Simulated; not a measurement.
# LiF (Griceite): what the settings do to the optical spectrum, part 2 of 2

How far do the settings move the optical read-outs of LiF (Griceite)?

DFT, PBE, plane-wave PAW, default files, scalar-relativistic, independent-particle optical response without local fields.

So far, electronic dielectric constant ε∞, mean over x, y and z (by symmetry where fewer were run): step 2 (spectrum) 2.09.

In doubt: masses and optical values from hybrid runs of this build are listed as unsure, which bears on optical spectra.

## Step 6: Functional r2SCAN

The geometry of step 2 again, with the functional and the cutoff changed.

One rung up from the GGA: a meta-GGA.

This step: DFT, r2SCAN, plane-wave PAW, default files, scalar-relativistic, independent-particle optical response without local fields.

The input, input.yaml:

```yaml
crystal:
  lattice:
    - [0.0, 2.014, 2.014]
    - [2.014, 0.0, 2.014]
    - [2.014, 2.014, 0.0]
  atoms:
    - { symbol: F, position: [0.5, 0.5, 0.5] }
    - { symbol: Li, position: [0.0, 0.0, 0.0] }
kpoints:
  mp_grid: { grid: [10, 10, 10] }
scf:
  occupations: { method: fixed }
hamiltonian:
  xc: r2scan
  pseudopotentials: { kind: paw }
output:
  optics:
    e_range: [0, 20]
    de: 0.05
    sigma: 0.15
    nscf_kmesh: { grid: [12, 12, 12] }
    bands: { spectra_wanted_up_to: 20 }
```

Total energies of two functionals don't compare. The cutoff isn't typed and follows the default for these files.

Launch:

```sh
$ dft run input.yaml --threads 4 --pin off --max-ram 8192MiB --backend cpu --events-out ev --progress --plain --runs-dir out
```

Numbers of over 12 decimals in the logs are rounded to 6 here.

The log of the run:

```text
[...]
Crystal: 2 atoms, lattice volume = 16.338 Å³
Basis set: ecut = 500 eV, 411 PW (Γ), exchange–correlation on 96×96×96 points (64 copies of the dense FFT grid, shifted against one another)
Bands: 9, of which v1, the nominal top of the filled ones, is band 5 counted from 1 (4 counted from 0)
[...]
k-points: 47 of 1000
[...]
SCF 1 converged in 8 iterations: F = -1018.328842 eV  dr2 = 4.06e-13
[...]
SCF converged after 8 iterations
Free energy (F): -1018.328842 eV
[...]
Fermi energy:    0.367824 eV
[...]
(head of the table of spectra)
# eps_inf(xx yy zz) = 1.975266 1.975266 1.975266
# eps_inf_bands = all
# eps_inf_summed_bands(xx yy zz) = 1.901000 1.901000 1.901000
# eps_inf_completed(xx yy zz) = 1.975266 1.975266 1.975266
# k_sum = mesh_cells
# eps2_relative_error = 0.0019
# eps_inf_relative_error = 0.0051
# f_sum_n_eff(xx yy zz) = 5.074702 5.074702 5.074702 of n_electrons = 10.000000
# f_sum_n_eff_momentum_only(xx yy zz) = 3.615755 3.615755 3.615755
# n_bands = 14
# n_bands_set_by = photon_energy
# valid_up_to_ev = 32.596920
# evaluated_top_ev = 86.700000
# all_electron_strengths = true
# band_completion = completed
# lanczos_steps = 6
# wanted_up_to_ev = 20.000000
# change_inside_cells = 0.0002 (estimated)
```

Run time: 2 s. Hardware: 4 threads of Intel Xeon 6975P-C (Granite Rapids), shared host; peak memory 0.6 GiB.

Numbers from this step:

* electronic dielectric constant ε∞, mean over x, y and z (by symmetry where fewer were run): 1.975
* absorption onset, first axis (α over 10⁴ cm⁻¹, or the direct gap if that lies higher): 10.06 eV
* main peak of Im epsilon, first axis: 18.22 eV
* least direct gap on the mesh: 10.06 eV
* spectra valid up to: 32.60 eV
* program's estimate of the k-sum error in Im epsilon: 0.19 %
* electrons in the f-sum: 5.075

The Im ε has structure finer than the step of the table below, so its rows give means over 1 eV, whole bins alone (the curve runs from 0 to 20 eV). Peaks (eV: height): base run 11.2: 2.84, 17.1: 3.48, 19.5: 4.24; functional r2SCAN 12.2: 2.56, 18.2: 3.51.

The runs together. Im ε against photon energy; means over each step:

```
photon energy (eV)  base run  functional r2SCAN
                 8         0                  0
                 9     0.145                  0
                10     0.820              0.142
                11      2.13              0.733
                12      2.17               1.85
                13      1.50               2.04
                14      1.01               1.44
                15     0.586              0.998
                16     0.782              0.612
                17      2.08              0.632
                18     0.975               1.94
                19      2.17              0.991
```

ε∞ goes from 2.09 to 1.98, the least direct gap goes from 9.09 to 10.1 eV and the onset goes from 9.09 to 10.1 eV, at 1.5 times the base run's time.

## Step 7: Static response with local fields, r2SCAN

Perturbation theory gives the static response with local fields and the functional's kernel, and it needs no empty bands.

This step: DFT, r2SCAN, plane-wave PAW, default files, scalar-relativistic, static field response by perturbation theory with local fields.

input.yaml, the sections that differ from step 6:

```yaml
dielectric: {}
# crystal, kpoints, scf, hamiltonian: as in step 6
# output: removed
```

The log of the run:

```text
[...]
Crystal: 2 atoms, lattice volume = 16.338 Å³
Basis set: ecut = 500 eV, 411 PW (Γ), exchange–correlation on 96×96×96 points (64 copies of the dense FFT grid, shifted against one another)
Bands: 9, of which v1, the nominal top of the filled ones, is band 5 counted from 1 (4 counted from 0)
[...]
k-points: 102 of 1000 (irreducible under 8 space group operations, time reversal used)
[...]
SCF 1 converged in 7 iterations: F = -1018.328842 eV  dr2 = 4.96e-11
[...]
DFPT response loops at Γ: preconditioner auto → none (the input reference at scf.mixing.eps_inf says where Resta's filter doesn't serve); β = 0.50; Broyden in place of MSR1
SCF converged after 7 iterations
Free energy (F): -1018.328842 eV
[...]
Fermi energy:    0.367820 eV
[...]
ε∞ (high-frequency dielectric tensor):
[...]
```

The job ended after 1.7 s (4 threads; peak memory 0.56 GiB; 5.5 s of CPU time).

Read-outs, printed or worked out from the files:

- electronic dielectric constant ε∞, mean over x, y and z (by symmetry where fewer were run): 1.984

ε∞ with local fields:

```
1.98 0.00 0.00
0.00 1.98 0.00
0.00 0.00 1.98
```

Diagonal elements. Born, by row:

```
atom  Z*xx (e)  Z*yy (e)  Z*zz (e)
  F1    -1.046    -1.046    -1.046
 Li2     1.046     1.046     1.046
```

The ε∞ with local fields is isotropic, 1.98.

## Step 8: Runs side by side

Missteps, static runs and runs along another axis are left out of this table.

Times are for 4 threads of Intel Xeon 6975P-C (Granite Rapids), shared host. The runs compared:

```
no.                                                           run  electronic dielectric constant ε∞, mean over x, y and z (by symmetry where fewer were run)  least direct gap on the mesh (eV)     time  memory (GiB)
  1                                                      spectrum                                                                                       2.086                              9.089    1.3 s          0.54
  2  base functional on a coarse mesh, 10×10×10 (k not converged)                                                                                       2.038                              9.089    0.6 s          0.34
  3                                hybrid HSE06 (k not converged)                                                                                       1.846                              11.40  2.1 min          0.76
  4                                                functional LDA                                                                                       2.145                              8.843    1.3 s          0.55
  5                                             functional r2SCAN                                                                                       1.975                              10.06      2 s          0.60
```

## Step 9: Outcome

| Item | Value |
| --- | --- |
| electronic dielectric constant ε∞, mean over x, y and z (by symmetry where fewer were run) (independent particles) | 2.09 |
| absorption onset, first axis (α over 10⁴ cm⁻¹, or the direct gap if that lies higher) | 9.09 eV |
| main peak of Im epsilon, first axis | 19.5 eV |
| electronic dielectric constant ε∞, mean over x, y and z (by symmetry where fewer were run) (static response with local fields, r2SCAN) | 1.98 |

In words: ε∞ moves most in “hybrid HSE06, against base functional on a coarse mesh, 10×10×10” (-9 %), “functional r2SCAN” (-5 %) and “functional LDA” (+3 %). Lines 0.15 eV wide carry a tail of absorption under the direct gap, past the threshold already at 9.01 eV. Across the runs of step 8 the electronic dielectric constant ε∞, mean over x, y and z (by symmetry where fewer were run) runs from 1.85 (hybrid HSE06 (k not converged)) to 2.15 (functional LDA), while the wall time spans a factor of 214. In the base spectrum excitons and phonon-assisted transitions are missing, and so are local fields; PBE gaps are as a rule too small, which pulls the onset down and ε∞ up. In the base run ε includes the program's bounded estimate of what the bands above those summed add.

[Logs are printed without paths, hosts, clocks, repeated set-up lines and the standing remarks that a program may print on its own settings, such as how far it seeks lower states.]

[Hosts, paths, dates, database ids (printed as entryN), source tags and the programs' standing remarks are cut or masked in the printed files.]
